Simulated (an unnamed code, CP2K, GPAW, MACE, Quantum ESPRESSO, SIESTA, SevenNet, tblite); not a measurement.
## Amorphous polyisobutylene (as short chains C10H22) at 400 K (64 atoms) in SIESTA

Wanted: SIESTA inputs and outputs for amorphous polyisobutylene (as short chains C10H22) at 400 K (64 atoms), checked against a plane-wave reference.

Method: the method is named at each step, in SIESTA 5.4.2.

### Step 1. The starting structure

The cell holds 64 atoms: 20 C and 44 H. Its edges and angles: a = 8.318 Å, b = 8.318 Å, c = 8.318 Å, α = 90.0°, β = 90.0°, γ = 90.0°. 2 polyisobutylene chains of 2 units with methyl end groups placed at random, at 0.821 g/cm³; overlaps pushed apart, then 20 ps at 800 K with MMFF94 bonds, angles, torsions, charges and radii (Halgren, J. Comput. Chem. 17, 490 (1996)) in harmonic and 12-6 forms. Snapshot after 30 ps at 400 K and fixed volume. Then every atom was moved at random, 0.03 Å r.m.s. a Cartesian component (hydrogen 0.6 of that).

The yardstick, on the same geometry:

- method: Kohn-Sham DFT, PBE, SSSP efficiency 1.3.0 pseudopotentials, plane waves (Quantum ESPRESSO 7.5); sssp-pbe-1.3.0-efficiency, cutoffs 45/360 Ry, Γ point
- r.m.s. force component: 1.455 eV/Å
- longest force: 6.794 eV/Å
- pressure: 4.324 GPa
- gap (highest filled to lowest empty level): 5.382 eV
- time: 45 s on 1 thread of Arm Neoverse V1, shared host
- CPU time: 45 s

### Step 2. PBE, TZP, shift 0.01 Ry, mesh 300 Ry

Method: Kohn-Sham DFT, PBE, PseudoDojo 0.4.1 norm-conserving pseudopotentials (converted to PSML), numerical atomic orbitals (TZP), diagonalisation.

The .psml files are PseudoDojo norm-conserving potentials that we converted to this format, checked against plane waves on the same files for H, C, O, Si, Ge and Ca alone.

input.fdf reads:

```
SystemLabel cell
NumberOfAtoms 64
NumberOfSpecies 2
%block ChemicalSpeciesLabel
  1 6 C
  2 1 H
%endblock ChemicalSpeciesLabel
LatticeConstant 1.0 Ang
%block LatticeVectors
  8.31826 0.00000 0.00000
  0.00000 8.31826 0.00000
  0.00000 0.00000 8.31826
%endblock LatticeVectors
PAO.BasisSize TZP
PAO.EnergyShift 0.01 Ry
XC.Functional GGA
XC.Authors PBE
MeshCutoff 300 Ry
%block kgrid_Monkhorst_Pack
  1 0 0 0.0
  0 1 0 0.0
  0 0 1 0.0
%endblock kgrid_Monkhorst_Pack
SolutionMethod diagon
OccupationFunction FD
ElectronicTemperature 580 K
SCF.Mixer.Method Pulay
SCF.Mixer.Weight 0.15
SCF.Mixer.History 8
SCF.Mix Hamiltonian
MaxSCFIterations 300
SCF.DM.Tolerance 1e-04
SCF.H.Tolerance 1.0e-3 eV
WriteForces T
Write.HirshfeldPop T
Write.VoronoiPop T
Write.DM F
Write.H F
XML.Write F
AtomicCoordinatesFormat Fractional
%block AtomicCoordinatesAndAtomicSpecies
  0.59360 0.16654 0.11106 1
  0.61641 0.22120 0.27984 1
  0.50005 0.18472 0.40307 1
  0.55768 0.22241 0.57876 1
  0.48849 0.00798 0.42325 1
  0.32421 0.24295 0.36152 1
  0.28289 0.42397 0.36809 1
  0.24125 0.47848 0.54228 1
  0.11966 0.44058 0.27762 1
  0.41408 0.54194 0.29701 1
  0.47243 0.18900 0.05234 2
  0.67130 0.22407 0.02038 2
  0.63382 0.04926 0.08281 2
  0.74052 0.16626 0.31069 2
  0.65606 0.34496 0.28493 2
  0.46881 0.18482 0.65986 2
  0.67043 0.18421 0.60976 2
  0.56588 0.35350 0.58919 2
  0.61614 0.96095 0.44010 2
  0.42951 0.94266 0.52310 2
  0.43293 0.94744 0.31159 2
  0.23711 0.16507 0.42816 2
  0.28719 0.21581 0.24006 2
  0.20841 0.60694 0.53677 2
  0.34141 0.46487 0.61004 2
  0.13720 0.41448 0.59283 2
  0.10885 0.56641 0.23937 2
  0.11952 0.38532 0.16173 2
  0.02010 0.40796 0.34613 2
  0.49461 0.57386 0.38051 2
  0.46574 0.48439 0.18384 2
  0.35534 0.65045 0.25649 2
  0.18245 0.89582 0.02227 1
  0.14041 0.90542 0.85617 1
  0.97768 0.97757 0.82645 1
  0.97378 0.01343 0.65135 1
  0.96816 0.13959 0.91069 1
  0.83712 0.86585 0.88883 1
  0.80112 0.70440 0.85101 1
  0.92329 0.56008 0.87365 1
  0.65720 0.64211 0.97068 1
  0.73145 0.69498 0.68181 1
  0.22699 0.00565 0.06490 2
  0.08654 0.86258 0.09606 2
  0.27723 0.79089 0.04581 2
  0.23268 0.98020 0.80870 2
  0.15499 0.78914 0.79096 2
  0.95400 0.14044 0.63033 2
  0.08908 0.01118 0.57809 2
  0.87638 0.96359 0.58986 2
  0.94643 0.12156 0.04205 2
  0.86934 0.20653 0.85168 2
  0.06691 0.21092 0.90167 2
  0.84890 0.86710 0.02200 2
  0.72484 0.93515 0.88302 2
  0.95248 0.55392 0.00292 2
[... 4 atom lines left out ...]
  0.64169 0.51177 0.96579 2
  0.82559 0.71577 0.58809 2
  0.64379 0.78583 0.66121 2
  0.67129 0.57145 0.64156 2
%endblock AtomicCoordinatesAndAtomicSpecies
```

Launch:

```sh
OMP_NUM_THREADS=1 mpirun -np 2 siesta < input.fdf > output.txt
```

Log:

```text
Version         : 5.4.2
reinit: System Name:
reinit: System Label: cell
initatom: Reading input for the pseudopotentials and atomic orbitals ----------
Species number:   1 Atomic number:    6 Label: C
Species number:   2 Atomic number:    1 Label: H
Ground state valence configuration (from tables):   2s02  2p02  3d00  4f00
Ground state valence configuration (from tables):   1s01  2p00  3d00  4f00
---- Processing specs for species: C
GGA--PBE XC_GGA_X_PBE--XC_GGA_C_PBE pb
---- Processing specs for species: H
GGA--PBE XC_GGA_X_PBE--XC_GGA_C_PBE pb
C pseudopotential only contains V_ls up to l=1 -- lmxkb reset.
H pseudopotential only contains V_ls up to l=1 -- lmxkb reset.
Using PAO.SplitTailNorm
%block ChemicalSpeciesLabel
    1    6 C                       # Species index, atomic number, species label
    2    1 H                       # Species index, atomic number, species label
%endblock ChemicalSpeciesLabel
%block PAO.Basis                 # Define Basis set
C                     2                    # Species label, number of l-shells
 n=2   0   3                         # n, l, Nzeta
   4.484      3.048      3.494
   1.000      1.000      1.000
 n=2   1   3 P   1                   # n, l, Nzeta, Polarization, NzetaPol
   5.436      3.692      4.248
   1.000      1.000      1.000
H                     1                    # Species label, number of l-shells
 n=1   0   3 P   1                   # n, l, Nzeta, Polarization, NzetaPol
   5.233      3.529      4.073
   1.000      1.000      1.000
%endblock PAO.Basis
coor:   Atomic-coordinates input format  =     Fractional
siesta: System type = bulk
initatomlists: Number of atoms, orbitals, and projectors:     64   604   380
siesta: ******************** Simulation parameters ****************************
Total number of electrons:   124.000000
Total ionic charge:   124.000000
 Kpoints in:            1 . Kpoints trimmed:            1
siesta: k-grid: Number of k-points = 1
siesta: k-points from Monkhorst-Pack grid
siesta: k-cutoff (effective) =     4.159 Ang
siesta: k-point supercell and displacements
siesta: k-grid:     1     0     0      0.000
siesta: k-grid:     0     1     0      0.000
siesta: k-grid:     0     0     1      0.000
                     ====================================
                        Single-point calculation
                     ====================================
outcell: Unit cell vectors (Ang):
        8.318260    0.000000    0.000000
        0.000000    8.318260    0.000000
        0.000000    0.000000    8.318260
outcell: Cell vector modules (Ang)   :    8.318260    8.318260    8.318260
outcell: Cell angles (23,13,12) (deg):     90.0000     90.0000     90.0000
outcell: Cell volume (Ang**3)        :    575.5691
Gamma-point calculation with multiply-connected orbital pairs
Gamma-point calculation with multiply-connected orbital pairs
Folding of H and S implicitly performed
Folding of H and S implicitly performed
new_DM -- step:     1
Initializing Density Matrix...
Attempting to read DM from file... Failed...
DM filled with atomic data:
InitMesh: MESH = 90 x 90 x 90 = 729000
InitMesh: Mesh cutoff (required, used) =   300.000   323.536 Ry
stepf: Fermi-Dirac step function
        iscf     Eharris(eV)        E_KS(eV)     FreeEng(eV)     dDmax    Ef(eV) dHmax(eV)
   scf:    1    -3986.691238    -3961.451264    -3961.451264  1.952419 -4.884416  7.032966
   scf:    2    -3975.443080    -3968.909843    -3968.909843  0.077025 -4.225806  4.696772
   scf:    3    -3976.122691    -3974.504286    -3974.504286  0.154681 -5.333783  0.721627
   scf:    4    -3974.907714    -3974.792354    -3974.792354  0.021381 -2.914254  0.467733
   scf:    5    -3974.807727    -3974.807379    -3974.807379  0.008094 -2.817313  0.193505
   scf:    6    -3974.828299    -3974.819730    -3974.819730  0.005891 -2.753352  0.034077
   scf:    7    -3974.821439    -3974.820707    -3974.820707  0.001090 -2.748007  0.017310
   scf:    8    -3974.820830    -3974.820784    -3974.820784  0.000206 -2.744922  0.007294
   scf:    9    -3974.820811    -3974.820800    -3974.820800  0.000198 -2.743382  0.001854
   scf:   10    -3974.820803    -3974.820802    -3974.820802  0.000062 -2.742996  0.000494
SCF Convergence by DM+H criterion
max |DM_out - DM_in|         :     0.0000620632
max |H_out - H_in|      (eV) :     0.0004937375
SCF cycle converged after 10 iterations
Using DM_out to compute the final energy and forces
siesta: E_KS(eV) =            -3974.8208
siesta: E_KS - E_eggbox =     -3974.8208
siesta: Atomic forces (eV/Ang):
     1   -1.527631    1.494720   -2.181689
     2    4.305120    0.034263   -0.779568
     3   -2.716834   -0.870713    2.995514
     4   -2.025456    3.574150   -2.899321
     5    0.694538   -3.803776   -1.989772
     6    0.787048    0.559172    0.963151
     7   -1.227504    0.389519    0.768094
     8   -2.337031    0.668220   -2.922674
     9    2.815366    1.832689   -0.845148
    10   -3.674008   -3.274033   -3.715945
    11    0.184281   -0.354711    0.580126
    12    0.510055    1.047732    0.176716
[...]
60   -3.195050    1.677780   -0.520420
    61   -0.395245   -0.623948   -0.744566
    62    0.106585   -0.066256    0.036239
    63   -1.419546    1.320535   -0.190664
    64    0.817943    1.463850    0.895131
----------------------------------------
   Tot    0.001891    0.002855    0.002920
----------------------------------------
   Max    6.653052
   Res    1.623839    sqrt( Sum f_i^2 / 3N )
----------------------------------------
   Max    6.653052    constrained
Stress tensor Voigt[x,y,z,yz,xz,xy] (kbar):      -82.83      -76.05      -74.71      -12.45      -11.02       -0.70
(Free)E + p*V (eV/cell)    -3946.8479
Target enthalpy (eV/cell)    -3974.8208
siesta: Program's energy decomposition (eV):
siesta: Ebs     =     -1564.830884
siesta: Eions   =      7004.891505
siesta: Ena     =      2115.741881
siesta: Ekin    =      2936.962429
siesta: Enl     =      -233.850186
siesta: DEna    =      -205.138678
siesta: DUscf   =        19.710996
siesta: Ex      =     -1468.932403
siesta: Ec      =      -134.423336
siesta: Exc     =     -1603.355739
siesta: Eharris =     -3974.820803
siesta: Etot    =     -3974.820802
siesta: FreeEng =     -3974.820802
siesta: Final energy (eV):
siesta:  Band Struct. =   -1564.830884
siesta:       Kinetic =    2936.962429
siesta:       Hartree =    2726.431244
siesta:         Exch. =   -1468.932403
siesta:         Corr. =    -134.423336
siesta:   Exch.-corr. =   -1603.355739
siesta:  Ion-electron =   -8114.882189
siesta:       Ion-ion =      80.023453
siesta:         Total =   -3974.820802
siesta:         Fermi =      -2.742996
siesta: Stress tensor (static) (eV/Ang**3):
siesta:    -0.051701   -0.000434   -0.006879
siesta:    -0.000434   -0.047468   -0.007773
siesta:    -0.006879   -0.007773   -0.046633
siesta: Cell volume =        575.569103 Ang**3
siesta: Pressure (static):
siesta:                Solid            Molecule  Units
siesta:           0.00052932          0.00078636  Ry/Bohr**3
siesta:           0.04860038          0.07219991  eV/Ang**3
siesta:          77.86638880        115.67700958  kBar
    Orbital volume contribution        =          23.014139 eV
    (Free)E + p_basis*V_orbitals       =       -3951.806662 eV
    (Free)Eharris+ p_basis*V_orbitals  =       -3951.806663 eV
Hirshfeld Atomic Populations:
Atom #   charge [q] valence [e]  Species
     1    -0.079524    4.079524  C
     2    -0.028125    4.028125  C
     3     0.057070    3.942930  C
     4    -0.086488    4.086488  C
     5    -0.074157    4.074157  C
     6    -0.041332    4.041332  C
     7     0.068727    3.931273  C
     8    -0.091779    4.091779  C
     9    -0.089278    4.089278  C
    10    -0.084035    4.084035  C
    11     0.018384    0.981616  H
    12     0.020854    0.979146  H
    13     0.019786    0.980214  H
    14     0.018285    0.981715  H
    15     0.018413    0.981587  H
    16     0.026004    0.973996  H
    17     0.025867    0.974133  H
    18     0.013262    0.986738  H
    19     0.013236    0.986764  H
    20     0.021895    0.978105  H
    21     0.010787    0.989213  H
    22     0.018022    0.981978  H
[...]
33    -0.081949    4.081949  C
    34    -0.043708    4.043708  C
[...]
--------------------
 Total    -0.000002
Voronoi Atomic Populations:
Atom #   charge [q] valence [e]  Species
[...]
38    -0.010069    4.010069  C
    39     0.034423    3.965577  C
    40    -0.009198    4.009198  C
    41    -0.010373    4.010373  C
    42    -0.005960    4.005960  C
[...]
60     0.000024    0.999976  H
    61     0.001777    0.998223  H
    62    -0.005482    1.005482  H
    63    -0.005976    1.005976  H
    64    -0.009084    1.009084  H
--------------------
 Total    -0.000002
```

Banners, paths, timers and routine set-up lines are dropped from the logs unmarked, and long logs keep their key lines alone; longer cuts are marked.

Compared with the plane-wave run:

| Item | Value |
| --- | --- |
| r.m.s. force component | 1.624 eV/Å |
| r.m.s. difference of force components | 334 meV/Å |
| longest difference of force vectors | 1012 meV/Å |
| force difference over r.m.s. force | 22.95 % |
| slope of forces against the reference's | 1.096 |
| correlation of force components | 0.9824 |
| gap (highest filled to lowest empty level) | 5.9 eV |
| gap difference | 0.5176 eV |
| pressure | 7.787 GPa |
| pressure difference | 3.463 GPa |

Length of the force difference by element (eV/Å):

```
element  atoms  mean  most
      C     20  0.44  0.68
      H     44  0.60   1.0
```

Levels nearest the highest filled one (eV from it): -1.61, -1.47, -1.30, -1.22, -1.06, -0.92, -0.79, -0.74, -0.52, -0.45, -0.08, 0.00, 5.90, 6.82, 7.18, 7.39, 7.60, 7.64, 7.74, 7.89, 8.07, 8.13, 8.35, 8.42.

A closer look about C39, which bears the longest force: 9 atoms, nearest first, numbered in the order of the input, with positions taken from that point.

```
atom      x      y      z  distance (Å)  bonds  Hirshfeld charge (e)     Fx     Fy  Fz (eV/Å)
 C39   0.00   0.00   0.00          0.00      4                  0.06  -2.80  -6.65      -0.65
 C38   0.30   1.34   0.31          1.41      4                 -0.04   1.59   4.11       2.46
 C42  -0.58  -0.08  -1.41          1.52      4                 -0.08   0.42  -2.79      -1.56
 C40   1.02  -1.20   0.19          1.58      4                 -0.08  -0.23   0.86      -0.94
 C41  -1.20  -0.52   1.00          1.64      4                 -0.08   4.19  -0.37       0.90
 H54   0.40   1.35   1.42          2.00      1                  0.01   0.46   0.18       0.44
 H55  -0.63   1.92   0.27          2.04      1                  0.02  -0.55   0.44      -0.59
 H63  -1.31   0.68  -1.58          2.16      1                  0.02  -1.42   1.32      -0.19
 H56   1.26  -1.25   1.26          2.18      1                  0.03   0.85  -0.13       0.07
```

Forces lie 23 % from the reference's.

### Step 3. What came out

```
force difference from the reference : SIESTA PBE, TZP, shift 0.01 Ry, mesh 300 Ry, 23 %
```

What this shows: The PBE run in local orbitals differs by 23 % (SIESTA PBE, TZP, shift 0.01 Ry, mesh 300 Ry); basis, grid and potentials can all enter. At the same functional, the gap of SIESTA PBE, TZP, shift 0.01 Ry, mesh 300 Ry lies 0.52 eV above the reference's 5.38 eV. A likely cause of the wide gaps: compact atomic orbitals describe empty levels worse than filled ones. In pressure, SIESTA PBE, TZP, shift 0.01 Ry, mesh 300 Ry misses by +3.5 GPa, at the same functional. With short bonds to hydrogen, sets of potentials differ among themselves by several per cent in forces even at converged cutoffs, so the reference isn't exact here either. The reference's pressure holds the uncorrected Pulay stress of its 45 Ry basis, so small pressure differences, and their order, may be the reference's own error. The network of contacts between molecules at the start is that of the classical potential that made the cell, and needn't be the one that DFT or experiment would give. The reference's PBE has no dispersion term, which matters for the binding between molecules or layers. The electronic-structure runs sample only Γ, in a cell whose shortest periodic width is 8 Å.

[Also dropped from logs without a mark: logging warnings of Python, and SIESTA's first energy breakdown and zero terms.]

[Logs are printed without paths, hosts, clocks, repeated set-up lines and the standing remarks that a program may print on its own settings, such as how far it seeks lower states.]

[Hosts, paths, dates, database ids (printed as entryN), source tags and the programs' standing remarks are cut or masked in the printed files.]

[The MMFF94 radii named for the starting cell were scaled by 0.96; in molecules described by MMFF94, hydrogen bound to N, O or S took a small fixed 12-6 site in their place.]
